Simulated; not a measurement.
# Cost against accuracy in the optics of RbBr

Settings are changed, step by step, from a base run on RbBr. The cell comes from an older database entry, whose edges can differ from later determinations, mostly by under a per cent.

Program: an electronic-structure code. Level of theory: DFT, PBE, plane-wave PAW, default files, scalar-relativistic, independent-particle optical response without local fields. Results are calculated unless marked as measured.

The database entry behind the starting cell differs from later determinations by our own check (about 0.5 % short), so it need not match the best structure at ambient conditions.

In doubt: masses and optical values from hybrid runs of this build are listed as unsure, which bears on optical spectra.

## 1. The starting structure

It takes space group Fm-3m (No. 225, cubic). The conventional cell has a = 6.854 Å, b = 6.854 Å, c = 6.854 Å, α = 90.00°, β = 90.00°, γ = 90.00°. Rb has 6 Br at 3.43 Å nearest. Br has 6 Rb at 3.43 Å nearest. Farther neighbours and most contacts between anions are not listed.

Coordinates:

```cif
data_structure
_symmetry_space_group_name_H-M 'Fm-3m'
_symmetry_Int_Tables_number 225
_cell_length_a 6.8540
_cell_length_b 6.8540
_cell_length_c 6.8540
_cell_angle_alpha 90.000
_cell_angle_beta 90.000
_cell_angle_gamma 90.000
_cell_volume 321.98
loop_
_atom_site_label
_atom_site_type_symbol
_atom_site_symmetry_multiplicity
_atom_site_Wyckoff_symbol
_atom_site_fract_x
_atom_site_fract_y
_atom_site_fract_z
_atom_site_occupancy
Rb1 Rb 4 a 0.00000 0.00000 0.00000 1
Br1 Br 4 b 0.50000 0.00000 0.00000 1
```

## 2. Spectrum

With the density converged, the vertical transitions are summed over the zone.

Input file input.yaml:

```yaml
crystal:
  lattice:
    - [0.0, 3.427, 3.427]
    - [3.427, 0.0, 3.427]
    - [3.427, 3.427, 0.0]
  atoms:
    - { symbol: Rb, position: [0.0, 0.0, 0.0] }
    - { symbol: Br, position: [0.5, 0.5, 0.5] }
kpoints:
  mp_grid: { grid: [6, 6, 6] }
scf:
  occupations: { method: fixed }
hamiltonian:
  xc: pbe
  pseudopotentials: { kind: paw }
output:
  optics:
    e_range: [0, 20]
    de: 0.05
    sigma: 0.15
    nscf_kmesh: { grid: [8, 8, 8] }
    bands: { spectra_wanted_up_to: 20 }
```

Command:

```bash
> dft run input.yaml --threads 4 --pin off --max-ram 8192MiB --backend cpu --events-out ev --progress --plain --runs-dir out
```

Numbers of over 12 decimals in the logs are rounded to 6 here.

What it wrote:

```text
[...]
Crystal: 2 atoms, lattice volume = 80.496 Å³
Basis set: ecut = 420 eV, 1591 PW (Γ)
Bands: 12, of which v1, the nominal top of the filled ones, is band 8 counted from 1 (7 counted from 0)
[...]
Space group: Fm-3m (ITA 225), of the structure as read, at distance tolerance 4.3e-5 Å
k-points: 16 of 216
[...]
preconditioner: auto → none  [insulator: Δε(μ)=4.357 eV  Ē_g=13.347 eV  n_scr=14 (ndim 8)  ℏωp=15.5 eV  f_vac=0.082  ε∞_Penn≈2.3]
[...]
SCF 1 converged in 7 iterations: F = -6054.053396 eV  dr2 = 6.53e-13
[...]
SCF converged after 7 iterations
Free energy (F): -6054.053396 eV
[...]
Fermi energy:    1.219748 eV
[...]
(head of the table of spectra)
# eps_inf(xx yy zz) = 2.819231 2.819231 2.819231
# eps_inf_bands = all
# eps_inf_summed_bands(xx yy zz) = 2.813205 2.813205 2.813205
# eps_inf_completed(xx yy zz) = 2.819231 2.819231 2.819231
# k_sum = mesh_cells
# eps2_relative_error = 0.0007
# eps_inf_relative_error = 0.0042
# f_sum_n_eff(xx yy zz) = 14.964417 14.964417 14.964417 of n_electrons = 16.000000
# f_sum_n_eff_momentum_only(xx yy zz) = 15.404110 15.404110 15.404110
# n_bands = 43
# n_bands_set_by = photon_energy
# valid_up_to_ev = 29.467538
# evaluated_top_ev = 58.500000
# all_electron_strengths = true
# band_completion = completed
# lanczos_steps = 4
# wanted_up_to_ev = 20.000000
# change_inside_cells = 0.0000 (estimated)
```

The job ended after 3.1 s (4 threads of Intel Xeon 6975P-C (Granite Rapids), shared host; peak memory 0.75 GiB; 11 s of CPU time).

This step gave:

```
electronic dielectric constant ε∞, mean over x, y and z (by symmetry where fewer were run) : 2.819
absorption onset, first axis (α over 10⁴ cm⁻¹, or the direct gap if that lies higher)      : 4.365 eV
main peak of Im epsilon, first axis                                                        : 7.178 eV
least direct gap on the mesh                                                               : 4.365 eV
bands summed                                                                               : 43
spectra valid up to                                                                        : 29.47 eV
program's estimate of the k-sum error in Im epsilon                                        : 0.07 %
electrons in the f-sum                                                                     : 14.96
```

The Im ε, any direction has structure finer than the step of the table below, so its rows give means over 1 eV, whole bins alone (the curve runs from 0 to 20 eV). Peaks (eV: height): 7.2: 4.81, 9.2: 4.74, 14.4: 2.58, 17.6: 2.67, 19.6: 2.27.

Im ε, any direction against photon energy; means over each step:

| photon energy (eV) | Im ε, any direction |
| --- | --- |
| 3 | 0 |
| 4 | 0.0336 |
| 5 | 0.600 |
| 6 | 1.77 |
| 7 | 3.68 |
| 8 | 1.93 |
| 9 | 3.88 |
| 10 | 2.56 |
| 11 | 0.904 |
| 12 | 0.924 |
| 13 | 0.644 |
| 14 | 1.42 |
| 15 | 2.04 |
| 16 | 1.23 |
| 17 | 1.53 |
| 18 | 2.06 |
| 19 | 1.20 |

## 3. Base functional on a coarse mesh, 6×6×6

To tell the functional's effect from that of the sum over k, the base functional is repeated as a sum at the points of a coarse mesh.

input.yaml, the sections that differ from step 2:

```yaml
kpoints:
  mp_grid: { grid: [4, 4, 4] }
scf:
  occupations: { method: fixed }
  n_extra_bands: 12
output:
  optics:
    e_range: [0, 12]
    de: 0.05
    sigma: 0.2
    nscf_kmesh: { grid: [6, 6, 6] }
    kdotp_interpolation: "off"
    bands: scf
# crystal, hamiltonian: as in step 2
```

What it wrote:

```text
[...]
Crystal: 2 atoms, lattice volume = 80.496 Å³
Basis set: ecut = 420 eV, 1591 PW (Γ)
Bands: 20, of which v1, the nominal top of the filled ones, is band 8 counted from 1 (7 counted from 0)
[...]
k-points: 8 of 64
[...]
SCF 1 converged in 8 iterations: F = -6054.053151 eV  dr2 = 5.54e-12
[...]
SCF converged after 8 iterations
Free energy (F): -6054.053151 eV
[...]
Fermi energy:    1.220167 eV
[...]
(head of the table of spectra)
# eps_inf(xx yy zz) = 2.740078 2.740078 2.740078
# eps_inf_bands = summed_by_request
# eps_inf_summed_bands(xx yy zz) = 2.740078 2.740078 2.740078
# k_sum = mesh_points (output.optics.kdotp_interpolation: off)
# eps_inf_relative_error = 0.0137
# f_sum_n_eff(xx yy zz) = 12.515065 12.515065 12.515065 of n_electrons = 16.000000
# f_sum_n_eff_momentum_only(xx yy zz) = 12.716508 12.716508 12.716508
# n_bands = 20
# valid_up_to_ev = 13.056921
# evaluated_top_ev = 41.850000
# all_electron_strengths = true
```

The job ended after 0.82 s (4 threads; peak memory 0.4 GiB; 2.2 s of CPU time).

This step gave:

- electronic dielectric constant ε∞, mean over x, y and z (by symmetry where fewer were run): 2.740
- least direct gap on the mesh: 4.364 eV
- bands summed: 20
- spectra valid up to: 13.06 eV
- electrons in the f-sum: 12.52

The sum runs over mesh points 0.26 Å⁻¹ apart with no interpolation, so peaks are partly noise of the mesh and static values carry its error.

The runs together. Table of Im ε by photon energy; read off at these points:

| photon energy (eV) | base run | base functional on a coarse mesh, 6×6×6 |
| --- | --- | --- |
| 3.0 | 0 | 0 |
| 4.0 | 3.4e-5 | 0.00851 |
| 5.0 | 0.617 | 1.07 |
| 6.0 | 1.83 | 1.90 |
| 7.0 | 4.08 | 4.42 |
| 7.2 | 4.81 | 4.87 |
| 8.0 | 1.64 | 1.58 |
| 9.0 | 4.19 | 5.74 |
| 9.2 | 4.74 | 5.12 |
| 10.0 | 2.59 | 2.68 |
| 11.0 | 0.768 | 0.536 |
| 12.0 | 0.850 | 0.637 |
| 13.0 | 0.579 | - |
| 14.0 | 1.37 | - |
| 14.4 | 2.54 | - |
| 15.0 | 1.84 | - |
| 16.0 | 1.32 | - |
| 17.0 | 1.55 | - |
| 17.6 | 2.67 | - |
| 18.0 | 2.07 | - |
| 19.0 | 0.993 | - |
| 19.6 | 2.20 | - |
| 20.0 | 0.877 | - |

ε∞ goes from 2.82 to 2.74 and the least direct gap stays at 4.36 eV, in 26 % of the base run's time. The lines are 0.2 eV wide here and 0.15 eV there, which moves peaks by itself. This run lacks the estimate for the higher bands; the summed bands alone gave 2.81 in the other.

## 4. Hybrid HSE06

A hybrid functional mixes in exact exchange, which opens the gap towards quasiparticle values at a higher cost.

This step: DFT, HSE06, plane-wave PAW, default files, scalar-relativistic, independent-particle optical response without local fields.

Edit input.yaml of step 3 so:

```diff
@@ -14,3 +14,3 @@
 hamiltonian:
-  xc: pbe
+  xc: hse06
   pseudopotentials: { kind: paw }
@@ -22,3 +22,2 @@
     nscf_kmesh: { grid: [6, 6, 6] }
-    kdotp_interpolation: "off"
     bands: scf
```

What it wrote:

```text
[...]
Crystal: 2 atoms, lattice volume = 80.496 Å³
Basis set: ecut = 420 eV, 1591 PW (Γ)
Bands: 20, of which v1, the nominal top of the filled ones, is band 8 counted from 1 (7 counted from 0)
[...]
k-points: 8 of 64
[...]
SCF 3 converged in 7 iterations: F = -6058.559386 eV  dr2 = 7.74e-13
[...]
SCF 4 converged in 2 iterations: F = -6058.559386 eV  dr2 = 1.72e-12
[...]
Free energy (F): -6058.559386 eV
[...]
Fermi energy:    0.358157 eV
[...]
(head of the table of spectra)
# eps_inf(xx yy zz) = 2.433060 2.433060 2.433060
# eps_inf_bands = summed_by_request
# eps_inf_summed_bands(xx yy zz) = 2.433060 2.433060 2.433060
# k_sum = mesh_points (a hybrid's exchange is known at the k-points alone)
# f_sum_n_eff(xx yy zz) = 13.637426 13.637426 13.637426 of n_electrons = 16.000000
# f_sum_n_eff_momentum_only(xx yy zz) = 11.153170 11.153170 11.153170
# n_bands = 20
# valid_up_to_ev = 12.995052
# evaluated_top_ev = 45.050000
# all_electron_strengths = true
```

The job ended after 73 s (4 threads; peak memory 0.99 GiB; 4.3 min of CPU time).

Read-outs, printed or worked out from the files:

- electronic dielectric constant ε∞, mean over x, y and z (by symmetry where fewer were run): 2.433
- least direct gap on the mesh: 5.524 eV
- spectra valid up to: 13.00 eV
- electrons in the f-sum: 13.64

The sum runs over mesh points 0.26 Å⁻¹ apart with no interpolation, so peaks are partly noise of the mesh and static values carry its error.

The Im ε has structure finer than the step of the table below, so its rows give means over 0.25 eV, whole bins alone (the curve runs from 0 to 12 eV). Peaks (eV: height): yardstick 5.150: 1.63, 6.250: 3.46, 7.100: 5.27, 9.050: 5.88, 9.800: 3.71, 11.450: 1.28; hybrid HSE06 6.300: 1.37, 7.450: 3.04, 8.300: 4.58, 10.400: 5.34, 11.200: 3.32.

The runs together. The Im ε by photon energy; means over each step:

| photon energy (eV) | yardstick | hybrid HSE06 |
| --- | --- | --- |
| 3.75 | 1.2e-4 | 0 |
| 4.00 | 0.0164 | 0 |
| 4.25 | 0.160 | 0 |
| 4.50 | 0.146 | 0 |
| 4.75 | 0.110 | 0 |
| 5.00 | 1.04 | 7.8e-4 |
| 5.25 | 1.20 | 0.0392 |
| 5.50 | 0.314 | 0.158 |
| 5.75 | 0.742 | 0.0656 |
| 6.00 | 1.96 | 0.229 |
| 6.25 | 3.22 | 1.14 |
| 6.50 | 2.46 | 0.725 |
| 6.75 | 2.59 | 0.269 |
| 7.00 | 4.32 | 0.881 |
| 7.25 | 4.36 | 2.08 |
| 7.50 | 3.23 | 2.78 |
| 7.75 | 2.17 | 2.19 |
| 8.00 | 1.64 | 2.59 |
| 8.25 | 1.80 | 4.12 |
| 8.50 | 1.44 | 3.44 |
| 8.75 | 3.10 | 2.79 |
| 9.00 | 5.53 | 2.01 |
| 9.25 | 4.56 | 1.32 |
| 9.50 | 2.90 | 1.68 |
| 9.75 | 3.48 | 1.19 |
| 10.00 | 2.71 | 1.97 |
| 10.25 | 1.93 | 4.49 |
| 10.50 | 1.63 | 4.94 |
| 10.75 | 0.635 | 3.20 |
| 11.00 | 0.565 | 2.77 |
| 11.25 | 1.04 | 3.08 |
| 11.50 | 1.17 | 2.24 |
| 11.75 | 0.689 | 2.02 |

Against “base functional on a coarse mesh, 6×6×6”: ε∞ goes from 2.74 to 2.43 and the least direct gap goes from 4.36 to 5.52 eV, at 89 times that run's time.

## 5. Functional LDA

Another local or semilocal functional on the same cell shows how much of the result is the choice of functional.

This step: DFT, LDA, plane-wave PAW, default files, scalar-relativistic, independent-particle optical response without local fields.

Input file input.yaml:

```yaml
crystal:
  lattice:
    - [0.0, 3.427, 3.427]
    - [3.427, 0.0, 3.427]
    - [3.427, 3.427, 0.0]
  atoms:
    - { symbol: Rb, position: [0.0, 0.0, 0.0] }
    - { symbol: Br, position: [0.5, 0.5, 0.5] }
kpoints:
  mp_grid: { grid: [6, 6, 6] }
scf:
  occupations: { method: fixed }
hamiltonian:
  xc: lda
  pseudopotentials: { kind: paw }
output:
  optics:
    e_range: [0, 20]
    de: 0.05
    sigma: 0.15
    nscf_kmesh: { grid: [8, 8, 8] }
    bands: { spectra_wanted_up_to: 20 }
```

What it wrote:

```text
[...]
Crystal: 2 atoms, lattice volume = 80.496 Å³
Basis set: ecut = 420 eV, 1591 PW (Γ)
Bands: 12, of which v1, the nominal top of the filled ones, is band 8 counted from 1 (7 counted from 0)
[...]
k-points: 16 of 216
[...]
SCF 1 converged in 8 iterations: F = -5868.100143 eV  dr2 = 6.87e-13
[...]
SCF converged after 8 iterations
Free energy (F): -5868.100143 eV
[...]
Fermi energy:    0.927660 eV
[...]
(head of the table of spectra)
# eps_inf(xx yy zz) = 2.947087 2.947087 2.947087
# eps_inf_bands = all
# eps_inf_summed_bands(xx yy zz) = 2.940867 2.940867 2.940867
# eps_inf_completed(xx yy zz) = 2.947087 2.947087 2.947087
# k_sum = mesh_cells
# eps2_relative_error = 0.0006
# eps_inf_relative_error = 0.0042
# f_sum_n_eff(xx yy zz) = 14.927154 14.927154 14.927154 of n_electrons = 16.000000
# f_sum_n_eff_momentum_only(xx yy zz) = 15.395751 15.395751 15.395751
# n_bands = 43
# n_bands_set_by = photon_energy
# valid_up_to_ev = 29.274522
# evaluated_top_ev = 58.150000
# all_electron_strengths = true
# band_completion = completed
# lanczos_steps = 4
# wanted_up_to_ev = 20.000000
# change_inside_cells = 0.0000 (estimated)
```

Run time: 3.1 s. Hardware: 4 threads; peak memory 0.75 GiB.

Numbers from this step:

```
electronic dielectric constant ε∞, mean over x, y and z (by symmetry where fewer were run) : 2.947
absorption onset, first axis (α over 10⁴ cm⁻¹, or the direct gap if that lies higher)      : 3.950 eV
main peak of Im epsilon, first axis                                                        : 6.857 eV
least direct gap on the mesh                                                               : 3.950 eV
bands summed                                                                               : 43
spectra valid up to                                                                        : 29.27 eV
program's estimate of the k-sum error in Im epsilon                                        : 0.06 %
electrons in the f-sum                                                                     : 14.93
```

The Im ε has structure finer than the step of the table below, so its rows give means over 0.5 eV, whole bins alone (the curve runs from 0 to 20 eV). Peaks (eV: height): base run 7.20: 4.81, 9.20: 4.74, 14.45: 2.58, 17.60: 2.67, 19.55: 2.27; functional LDA 6.85: 5.05, 9.00: 4.73, 14.40: 2.71, 17.30: 2.64, 19.30: 2.34.

The runs together. The Im ε by photon energy; means over each step:

| photon energy (eV) | base run | functional LDA |
| --- | --- | --- |
| 3.5 | 0 | 4.2e-4 |
| 4.0 | 0.00253 | 0.202 |
| 4.5 | 0.259 | 0.618 |
| 5.0 | 0.613 | 0.857 |
| 5.5 | 0.866 | 1.44 |
| 6.0 | 1.79 | 2.60 |
| 6.5 | 2.78 | 3.66 |
| 7.0 | 4.09 | 3.99 |
| 7.5 | 3.04 | 2.20 |
| 8.0 | 1.74 | 1.52 |
| 8.5 | 2.26 | 3.32 |
| 9.0 | 4.23 | 4.42 |
| 9.5 | 3.90 | 3.40 |
| 10.0 | 2.58 | 1.98 |
| 10.5 | 1.38 | 1.14 |
| 11.0 | 0.803 | 0.796 |
| 11.5 | 0.890 | 0.929 |
| 12.0 | 0.885 | 0.855 |
| 12.5 | 0.957 | 0.802 |
| 13.0 | 0.603 | 0.491 |
| 13.5 | 0.435 | 0.452 |
| 14.0 | 1.38 | 1.81 |
| 14.5 | 2.42 | 2.52 |
| 15.0 | 1.91 | 2.08 |
| 15.5 | 1.82 | 1.59 |
| 16.0 | 1.25 | 0.861 |
| 16.5 | 0.760 | 1.14 |
| 17.0 | 1.52 | 2.07 |
| 17.5 | 2.45 | 2.35 |
| 18.0 | 2.08 | 1.60 |
| 18.5 | 1.28 | 0.992 |
| 19.0 | 1.03 | 1.26 |
| 19.5 | 1.82 | 1.69 |

ε∞ goes from 2.82 to 2.95, the least direct gap goes from 4.36 to 3.95 eV, the onset goes from 4.36 to 3.95 eV and the main peak goes from 7.18 to 6.86 eV, at about the same cost.

(Part 1 of 2 ends here.)

[Logs are printed without paths, hosts, clocks, repeated set-up lines and the standing remarks that a program may print on its own settings, such as how far it seeks lower states.]

[Hosts, paths, dates, database ids (printed as entryN), source tags and the programs' standing remarks are cut or masked in the printed files.]
